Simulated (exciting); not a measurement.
**Electron–core-hole interaction in the Se K spectrum of MgSe**

Aim: the Se K absorption edge of MgSe with the electron–hole interaction treated explicitly, and what each term of the kernel does.

Program: exciting sodium. Level of theory: X-ray absorption, core-level Bethe-Salpeter equation, exchange and statically screened direct term, Tamm-Dancoff, all-electron LAPW+lo LDA. Results are calculated unless marked as measured.

Report form: the programs' logs are mostly left out.

## (1) Set-up

Symmetry: P6_3mc, No. 186, hexagonal system. Conventional cell: a = 4.221 Å, b = 4.221 Å, c = 6.817 Å, α = 90.00°, β = 90.00°, γ = 120.00°. Nearest to Se lie 4 Mg at 2.57 to 2.58 Å. Nearest to Mg lie 4 Se at 2.57 to 2.58 Å. Farther neighbours and most contacts between anions are not listed.

As a file:

```xyz
4
Lattice="4.2215 0.0000 0.0000 -2.1107 3.6559 0.0000 0.0000 0.0000 6.8167" Properties=species:S:1:pos:R:3 pbc="T T T"
Se    0.0000    2.4373    2.5678
Se    2.1107    1.2186    5.9761
Mg    0.0000    2.4373    6.8052
Mg    2.1107    1.2186    3.3969
```

Differences between curves are given as r.m.s. difference over r.m.s. height.

## (2) Ground state

The species files are the program's own, with muffin-tin radii set in the input.

File input.xml:

```
<input>
  <title>MgSe</title>
  <structure speciespath="." autormt="false" epslat="1.0e-5">
    <crystal>
      <basevect>7.9774168758 0.0000000000 0.0000000000</basevect>
      <basevect>-3.9887084380 6.9086456711 0.0000000000</basevect>
      <basevect>0.0000000000 0.0000000000 12.8817297652</basevect>
    </crystal>
    <species speciesfile="Se.xml" rmt="2.300">
      <atom coord="0.3333333333 0.6666666667 0.3766877600"/>
      <atom coord="0.6666666667 0.3333333333 0.8766877600"/>
    </species>
    <species speciesfile="Mg.xml" rmt="2.300">
      <atom coord="0.3333333333 0.6666666667 0.9983122400"/>
      <atom coord="0.6666666667 0.3333333333 0.4983122400"/>
    </species>
  </structure>
  <groundstate do="fromscratch" xctype="LDA_PW" ngridk="4 4 2" rgkmax="7" gmaxvr="14" nempty="8" swidth="0.001" maxscl="100" epsengy="1e-5"/>
</input>
```

Started as:

```bash
$ OMP_NUM_THREADS=1 mpirun -n 2 exciting
```

Wall time 33 s (2 MPI ranks of Intel Xeon at 2.70GHz, shared host).

The mesh shows a gap of 2.39 eV. Core levels (Dirac, from the valence top):

| atom | level | energy (eV) |
| --- | --- | --- |
| Se | 2s1/2 | -1596.3 |
| Se | 2p1/2 | -1432.7 |
| Se | 2p3/2 | -1391.0 |
| Se | 3s1/2 | -204.9 |
| Se | 3p1/2 | -149.0 |
| Se | 3p3/2 | -143.1 |
| Mg | 1s1/2 | -1247.7 |

## (3) A richer basis for the empty states

Each species file gets more local orbitals, built from u and its energy derivative at 0.15 Ha and u at 0.9 Ha.

input.xml is that of step 2.

File SPECIES.xml, added lines:

```
<lo l="L">  <!-- L = 0, 1, 2 -->
  <wf matchingOrder="0" trialEnergy="0.1500" searchE="false"/>
  <wf matchingOrder="1" trialEnergy="0.1500" searchE="false"/>
  <wf matchingOrder="0" trialEnergy="0.9000" searchE="false"/>
</lo>
```

Started as:

```bash
$ OMP_NUM_THREADS=1 mpirun -n 2 exciting
```

The job ended after 32 s (2 MPI ranks).

Against the first ground state the total energy moves by -6 meV an atom and the gap by 0.00 eV.

## (4) Screening, kernels and BSE for Se atom 1

The absorber has 4 Mg at 2.57 Å (tetrahedral, site symmetry 3m).

input.xml: that of step 3 with these lines changed.

```diff
@@ -17,3 +17,20 @@
   </structure>
-  <groundstate do="fromscratch" xctype="LDA_PW" ngridk="4 4 2" rgkmax="7" gmaxvr="14" nempty="8" swidth="0.001" maxscl="100" epsengy="1e-5"/>
+  <groundstate do="skip" xctype="LDA_PW" ngridk="4 4 2" rgkmax="7" gmaxvr="14" nempty="8" swidth="0.001" maxscl="100" epsengy="1e-5"/>
+  <xs xstype="BSE" ngridk="4 4 2" ngridq="4 4 2" vkloff="0.097 0.273 0.493" rgkmax="7" nempty="40" gqmax="3" lmaxapwwf="5" lmaxemat="2" broad="0.04300" tevout="true">
+    <energywindow intv="457.979 459.596" points="439"/>
+    <screening screentype="full" nempty="67"/>
+    <BSE xas="true" xasspecies="1" xasatom="1" xasedge="K" bsetype="singlet" nstlxas="1 36"/>
+    <qpointset>
+      <qpoint>0 0 0</qpoint>
+    </qpointset>
+    <plan>
+      <doonly task="xsgeneigvec"/>
+      <doonly task="writepmatxs"/>
+      <doonly task="scrgeneigvec"/>
+      <doonly task="scrwritepmat"/>
+      <doonly task="screen"/>
+      <doonly task="scrcoulint"/>
+      <doonly task="exccoulint"/>
+    </plan>
+  </xs>
 </input>
```

File input.xml for the last start (plan only):

```
  <plan>
    <doonly task="bse"/>
  </plan>
```

Started as:

```bash
$ OMP_NUM_THREADS=1 mpirun -n 2 exciting
$ OMP_NUM_THREADS=2 exciting
```

The job ended after 33 min (2 MPI ranks).

Wall time by task: xsgeneigvec 8.6 s, writepmatxs 11 s, scrgeneigvec 6.1 s, scrwritepmat 6.2 s, screen 3.6 min, scrcoulint 5.9 min, exccoulint 23 min, bse 25 s.

The Se K spectrum of Se atom 1 (energy from the Kohn–Sham onset, core level to the lowest empty state found on the meshes used, 12474.24 eV; the ground-state mesh sets it, and the shifted mesh has its lowest transition 1.04 eV above it; Im ε scaled to the maximum of the singlet run; cut below the end of the band set):

| E (eV) | isotropic | ε ⊥ c | ε ∥ c |
| --- | --- | --- | --- |
| -8.0 | 0.03 | 0.03 | 0.03 |
| -7.5 | 0.03 | 0.03 | 0.03 |
| -7.0 | 0.03 | 0.03 | 0.03 |
| -6.5 | 0.04 | 0.04 | 0.04 |
| -6.0 | 0.04 | 0.04 | 0.04 |
| -5.5 | 0.04 | 0.04 | 0.04 |
| -5.0 | 0.05 | 0.05 | 0.05 |
| -4.5 | 0.06 | 0.06 | 0.06 |
| -4.0 | 0.07 | 0.07 | 0.07 |
| -3.5 | 0.08 | 0.08 | 0.08 |
| -3.0 | 0.09 | 0.09 | 0.09 |
| -2.5 | 0.11 | 0.11 | 0.11 |
| -2.0 | 0.13 | 0.13 | 0.13 |
| -1.5 | 0.17 | 0.17 | 0.17 |
| -1.0 | 0.22 | 0.22 | 0.23 |
| -0.5 | 0.31 | 0.31 | 0.31 |
| 0.0 | 0.44 | 0.43 | 0.44 |
| 0.5 | 0.61 | 0.61 | 0.61 |
| 1.0 | 0.79 | 0.80 | 0.77 |
| 1.5 | 0.92 | 0.93 | 0.89 |
| 2.0 | 0.99 | 1.00 | 0.97 |
| 2.5 | 0.99 | 0.99 | 1.00 |
| 3.0 | 0.93 | 0.93 | 0.94 |
| 3.5 | 0.86 | 0.86 | 0.86 |
| 4.0 | 0.82 | 0.82 | 0.82 |
| 4.5 | 0.77 | 0.77 | 0.78 |
| 5.0 | 0.70 | 0.70 | 0.70 |
| 5.5 | 0.63 | 0.64 | 0.61 |
| 6.0 | 0.57 | 0.58 | 0.53 |
| 6.5 | 0.52 | 0.54 | 0.48 |
| 7.0 | 0.49 | 0.50 | 0.47 |
| 7.5 | 0.46 | 0.45 | 0.46 |
| 8.0 | 0.43 | 0.42 | 0.46 |
| 8.5 | 0.43 | 0.41 | 0.46 |
| 9.0 | 0.43 | 0.42 | 0.46 |
| 9.5 | 0.44 | 0.43 | 0.46 |
| 10.0 | 0.45 | 0.45 | 0.44 |
| 10.5 | 0.46 | 0.47 | 0.43 |
| 11.0 | 0.46 | 0.48 | 0.42 |
| 11.5 | 0.46 | 0.49 | 0.42 |
| 12.0 | 0.46 | 0.48 | 0.43 |
| 12.5 | 0.47 | 0.48 | 0.45 |
| 13.0 | 0.48 | 0.48 | 0.48 |
| 13.5 | 0.48 | 0.47 | 0.50 |
| 14.0 | 0.47 | 0.45 | 0.50 |
| 14.5 | 0.45 | 0.44 | 0.49 |
| 15.0 | 0.44 | 0.43 | 0.46 |
| 15.5 | 0.43 | 0.43 | 0.44 |
| 16.0 | 0.42 | 0.42 | 0.42 |
| 16.5 | 0.40 | 0.40 | 0.40 |
| 17.0 | 0.38 | 0.38 | 0.37 |
| 17.5 | 0.36 | 0.37 | 0.34 |
| 18.0 | 0.34 | 0.36 | 0.31 |
| 18.5 | 0.32 | 0.34 | 0.28 |

Maxima (height): 2.2 eV (1.00) and 13.3 eV (0.48).

The Hamiltonian has 2304 rows. The lowest groups of eigenvalues and the brightest ones, on the scale above (the program counts from the shifted mesh's onset, 1.04 eV higher). Core spinors bring spin-forbidden partners, so dark means forbidden by spin or by symmetry, and the shifted mesh splits states that symmetry would keep together:

| energy (eV) | states within 10 meV | relative strength |
| --- | --- | --- |
| -0.061 | 2 | 0.032 |
| 0.536 | 2 | 0.69 |
| 0.672 | 2 | 0.40 |
| 0.774 | 2 | 0.062 |
| 0.807 | 2 | 0.34 |
| 0.833 | 2 | 0.077 |
| 0.983 | 2 | 0.72 |
| 1.116 | 2 | 1.00 |
| 2.139 | 2 | 0.66 |
| 2.156 | 2 | 0.89 |
| 2.548 | 2 | 0.92 |
| 4.704 | 2 | 0.56 |

## (5) Independent particles

input.xml: that of step 4 with these lines changed.

```diff
@@ -21,3 +21,3 @@
     <screening screentype="full" nempty="67"/>
-    <BSE xas="true" xasspecies="1" xasatom="1" xasedge="K" bsetype="singlet" nstlxas="1 36"/>
+    <BSE xas="true" xasspecies="1" xasatom="1" xasedge="K" bsetype="IP" nstlxas="1 36"/>
     <qpointset>
@@ -26,9 +26,3 @@
     <plan>
-      <doonly task="xsgeneigvec"/>
-      <doonly task="writepmatxs"/>
-      <doonly task="scrgeneigvec"/>
-      <doonly task="scrwritepmat"/>
-      <doonly task="screen"/>
-      <doonly task="scrcoulint"/>
-      <doonly task="exccoulint"/>
+      <doonly task="bse"/>
     </plan>
```

Started as:

```bash
$ OMP_NUM_THREADS=2 exciting
```

It took 3 s on 2 threads.

Maxima (height): 5.7 eV (0.71) and 16.8 eV (0.58). Against the singlet run the r.m.s. difference is 45 %. Moving the earlier curve by +2.7 eV leaves 23 %. The highest maximum lies at 5.7 eV (0.71), against 2.2 eV (1.00).

## (6) Exchange alone

input.xml: that of step 5 with these lines changed.

```diff
@@ -21,3 +21,3 @@
     <screening screentype="full" nempty="67"/>
-    <BSE xas="true" xasspecies="1" xasatom="1" xasedge="K" bsetype="IP" nstlxas="1 36"/>
+    <BSE xas="true" xasspecies="1" xasatom="1" xasedge="K" bsetype="RPA" nstlxas="1 36"/>
     <qpointset>
```

Started as:

```bash
$ OMP_NUM_THREADS=2 exciting
```

Run time: 28 s. Hardware: 2 threads.

Maxima (height): 5.7 eV (0.71) and 16.8 eV (0.58). The spectrum is that of the independent-particle run within 1 %.

## (7) Direct term alone

input.xml: that of step 6 with these lines changed.

```diff
@@ -21,3 +21,3 @@
     <screening screentype="full" nempty="67"/>
-    <BSE xas="true" xasspecies="1" xasatom="1" xasedge="K" bsetype="RPA" nstlxas="1 36"/>
+    <BSE xas="true" xasspecies="1" xasatom="1" xasedge="K" bsetype="triplet" nstlxas="1 36"/>
     <qpointset>
```

Started as:

```bash
$ OMP_NUM_THREADS=2 exciting
```

Elapsed: 27 s, on 2 threads.

Maxima (height): 2.2 eV (1.00) and 13.3 eV (0.48). The spectrum is that of the singlet run within 1 %.

## (8) Another input

In this try the input is made faulty on purpose, to show what that does.

input.xml: that of step 7 with these lines changed.

```diff
@@ -20,4 +20,4 @@
     <energywindow intv="457.979 459.596" points="439"/>
-    <screening screentype="full" nempty="67"/>
-    <BSE xas="true" xasspecies="1" xasatom="1" xasedge="K" bsetype="triplet" nstlxas="1 36"/>
+    <screening screentype="full" nempty="8"/>
+    <BSE xas="true" xasspecies="1" xasatom="1" xasedge="K" bsetype="singlet" nstlxas="1 36"/>
     <qpointset>
@@ -26,3 +26,6 @@
     <plan>
-      <doonly task="bse"/>
+      <doonly task="scrgeneigvec"/>
+      <doonly task="scrwritepmat"/>
+      <doonly task="screen"/>
+      <doonly task="scrcoulint"/>
     </plan>
```

File input.xml for the last start (plan only):

```
  <plan>
    <doonly task="bse"/>
  </plan>
```

Started as:

```bash
$ OMP_NUM_THREADS=1 mpirun -n 2 exciting
$ OMP_NUM_THREADS=2 exciting
```

Wall time 8.1 min (2 MPI ranks).

The input has a fault: far too few empty states in the screening. Against the singlet run the r.m.s. difference is 11 %. The highest maximum lies at 1.8 eV (1.09), against 2.2 eV (1.00). The first bright state moves from 0.54 to 0.50 eV. Too few states underscreen, so the attraction is too strong.

| E (eV) | first run | this run |
| --- | --- | --- |
| -8.0 | 0.03 | 0.03 |
| -7.0 | 0.03 | 0.04 |
| -6.0 | 0.04 | 0.04 |
| -5.0 | 0.05 | 0.06 |
| -4.0 | 0.07 | 0.07 |
| -3.0 | 0.09 | 0.10 |
| -2.0 | 0.13 | 0.16 |
| -1.0 | 0.22 | 0.28 |
| 0.0 | 0.44 | 0.57 |
| 1.0 | 0.79 | 0.98 |
| 2.0 | 0.99 | 1.08 |
| 3.0 | 0.93 | 0.93 |
| 4.0 | 0.82 | 0.79 |
| 5.0 | 0.70 | 0.66 |
| 6.0 | 0.57 | 0.53 |
| 7.0 | 0.49 | 0.46 |
| 8.0 | 0.43 | 0.41 |
| 9.0 | 0.43 | 0.42 |
| 10.0 | 0.45 | 0.43 |
| 11.0 | 0.46 | 0.44 |
| 12.0 | 0.46 | 0.44 |
| 13.0 | 0.48 | 0.46 |
| 14.0 | 0.47 | 0.44 |
| 15.0 | 0.44 | 0.41 |
| 16.0 | 0.42 | 0.39 |
| 17.0 | 0.38 | 0.35 |
| 18.0 | 0.34 | 0.31 |

## (9) Coarser mesh

Changed against the first singlet run: k mesh from 4×4×2 to 3×3×1.

input.xml: that of step 8 with these lines changed.

```diff
@@ -18,5 +18,5 @@
   <groundstate do="skip" xctype="LDA_PW" ngridk="4 4 2" rgkmax="7" gmaxvr="14" nempty="8" swidth="0.001" maxscl="100" epsengy="1e-5"/>
-  <xs xstype="BSE" ngridk="4 4 2" ngridq="4 4 2" vkloff="0.097 0.273 0.493" rgkmax="7" nempty="40" gqmax="3" lmaxapwwf="5" lmaxemat="2" broad="0.04300" tevout="true">
+  <xs xstype="BSE" ngridk="3 3 1" ngridq="3 3 1" vkloff="0.097 0.273 0.493" rgkmax="7" nempty="40" gqmax="3" lmaxapwwf="5" lmaxemat="2" broad="0.04300" tevout="true">
     <energywindow intv="457.979 459.596" points="439"/>
-    <screening screentype="full" nempty="8"/>
+    <screening screentype="full" nempty="67"/>
     <BSE xas="true" xasspecies="1" xasatom="1" xasedge="K" bsetype="singlet" nstlxas="1 36"/>
@@ -26,2 +26,4 @@
     <plan>
+      <doonly task="xsgeneigvec"/>
+      <doonly task="writepmatxs"/>
       <doonly task="scrgeneigvec"/>
@@ -30,2 +32,3 @@
       <doonly task="scrcoulint"/>
+      <doonly task="exccoulint"/>
     </plan>
```

File input.xml for the last start (plan only):

```
  <plan>
    <doonly task="bse"/>
  </plan>
```

Wall time 9.8 min (2 MPI ranks).

Wall time by task: xsgeneigvec 5.5 s, writepmatxs 8.9 s, scrgeneigvec 5 s, scrwritepmat 6.5 s, screen 47 s, scrcoulint 51 s, exccoulint 7.6 min, bse 1.5 s.

These settings are cheaper. The spectrum differs from the singlet run by 5 % r.m.s. The first bright state moves from 0.54 to 0.63 eV. The lowest bare transition of this run lies at 1.53 eV, against 1.04. A coarse mesh samples few band energies, and it inflates the long-range part of the attraction.

| E (eV) | first run | this run |
| --- | --- | --- |
| -8.0 | 0.03 | 0.03 |
| -7.0 | 0.03 | 0.03 |
| -6.0 | 0.04 | 0.04 |
| -5.0 | 0.05 | 0.05 |
| -4.0 | 0.07 | 0.06 |
| -3.0 | 0.09 | 0.09 |
| -2.0 | 0.13 | 0.13 |
| -1.0 | 0.22 | 0.22 |
| 0.0 | 0.44 | 0.43 |
| 1.0 | 0.79 | 0.77 |
| 2.0 | 0.99 | 0.96 |
| 3.0 | 0.93 | 0.92 |
| 4.0 | 0.82 | 0.81 |
| 5.0 | 0.70 | 0.69 |
| 6.0 | 0.57 | 0.59 |
| 7.0 | 0.49 | 0.54 |
| 8.0 | 0.43 | 0.45 |
| 9.0 | 0.43 | 0.44 |
| 10.0 | 0.45 | 0.48 |
| 11.0 | 0.46 | 0.48 |
| 12.0 | 0.46 | 0.46 |
| 13.0 | 0.48 | 0.45 |
| 14.0 | 0.47 | 0.44 |
| 15.0 | 0.44 | 0.41 |
| 16.0 | 0.42 | 0.37 |
| 17.0 | 0.38 | 0.35 |
| 18.0 | 0.34 | 0.35 |

## (10) The levels of theory side by side

| level | curve passes 0.15 (eV) | highest maximum (eV) | its height |
| --- | --- | --- | --- |
| IP | 0.5 | 5.7 | 0.71 |
| RPA | 0.5 | 5.7 | 0.71 |
| direct only | -1.7 | 2.2 | 1.00 |
| singlet | -1.7 | 2.2 | 1.00 |

| E (eV) | IP | RPA | direct only | singlet |
| --- | --- | --- | --- | --- |
| -8.0 | 0.02 | 0.02 | 0.03 | 0.03 |
| -7.0 | 0.02 | 0.02 | 0.03 | 0.03 |
| -6.0 | 0.02 | 0.02 | 0.04 | 0.04 |
| -5.0 | 0.03 | 0.03 | 0.05 | 0.05 |
| -4.0 | 0.03 | 0.03 | 0.07 | 0.07 |
| -3.0 | 0.04 | 0.04 | 0.09 | 0.09 |
| -2.0 | 0.05 | 0.05 | 0.13 | 0.13 |
| -1.0 | 0.08 | 0.08 | 0.22 | 0.22 |
| 0.0 | 0.12 | 0.12 | 0.44 | 0.44 |
| 1.0 | 0.20 | 0.20 | 0.79 | 0.79 |
| 2.0 | 0.33 | 0.33 | 0.99 | 0.99 |
| 3.0 | 0.49 | 0.49 | 0.93 | 0.93 |
| 4.0 | 0.61 | 0.61 | 0.82 | 0.82 |
| 5.0 | 0.68 | 0.68 | 0.70 | 0.70 |
| 6.0 | 0.71 | 0.71 | 0.57 | 0.57 |
| 7.0 | 0.63 | 0.63 | 0.49 | 0.49 |
| 8.0 | 0.55 | 0.55 | 0.43 | 0.43 |
| 9.0 | 0.47 | 0.47 | 0.43 | 0.43 |
| 10.0 | 0.46 | 0.46 | 0.45 | 0.45 |
| 11.0 | 0.48 | 0.48 | 0.46 | 0.46 |
| 12.0 | 0.51 | 0.51 | 0.46 | 0.46 |
| 13.0 | 0.52 | 0.52 | 0.48 | 0.48 |
| 14.0 | 0.55 | 0.55 | 0.47 | 0.47 |
| 15.0 | 0.57 | 0.57 | 0.44 | 0.44 |
| 16.0 | 0.57 | 0.57 | 0.42 | 0.42 |
| 17.0 | 0.58 | 0.58 | 0.38 | 0.38 |
| 18.0 | 0.55 | 0.55 | 0.34 | 0.34 |

## (11) Summary of results

```json
{
 "absorber and edge": "Se K, atom 1",
 "surroundings": "4 Mg at 2.57 Å (tetrahedral, site symmetry 3m)",
 "first bright state": "0.54 eV from the Kohn–Sham onset, on this mesh",
 "highest maximum": "2.2 eV",
 "cost of the BSE run": "33 min on 2 MPI ranks of Intel Xeon at 2.70GHz, shared host; the last task ran on as many threads"
}
```

Is a core exciton bound? Undecided on this mesh: the first bright state (over 5 % of the brightest) lies at 0.54 eV from the Kohn–Sham onset and at -0.50 eV from the lowest bare transition of its own mesh; weaker or dark states reach down to -0.06 eV. Exchange alone changes the independent-particle spectrum by 0.0 % r.m.s. Leaving exchange out of the full kernel changes the spectrum by 0.0 % r.m.s. Binding energies aren't converged on 32 k points, and fine structure above the first lines is partly noise of the mesh. The kernel cutoff is low for a compact core orbital, so the effect of exchange is a lower bound. The zero comes from the unshifted 4×4×2 ground-state mesh; it is exact only where the band minimum lies on that mesh. The Kohn–Sham onset, 12474 eV, is no photon energy (tabulated edge of the element: 12658 eV): the scale needs a rigid shift. Bands and screening come from semilocal DFT, whose small gap overscreens. Vibrations and energy-dependent lifetimes are left out. The structure is a Materials Project entry, computed there, and may be a hypothetical form.

[Logs are printed without paths, hosts, clocks, repeated set-up lines and the standing remarks that a program may print on its own settings, such as how far it seeks lower states.]

[Hosts, paths, dates, database ids (printed as entryN), source tags and the programs' standing remarks are cut or masked in the printed files.]
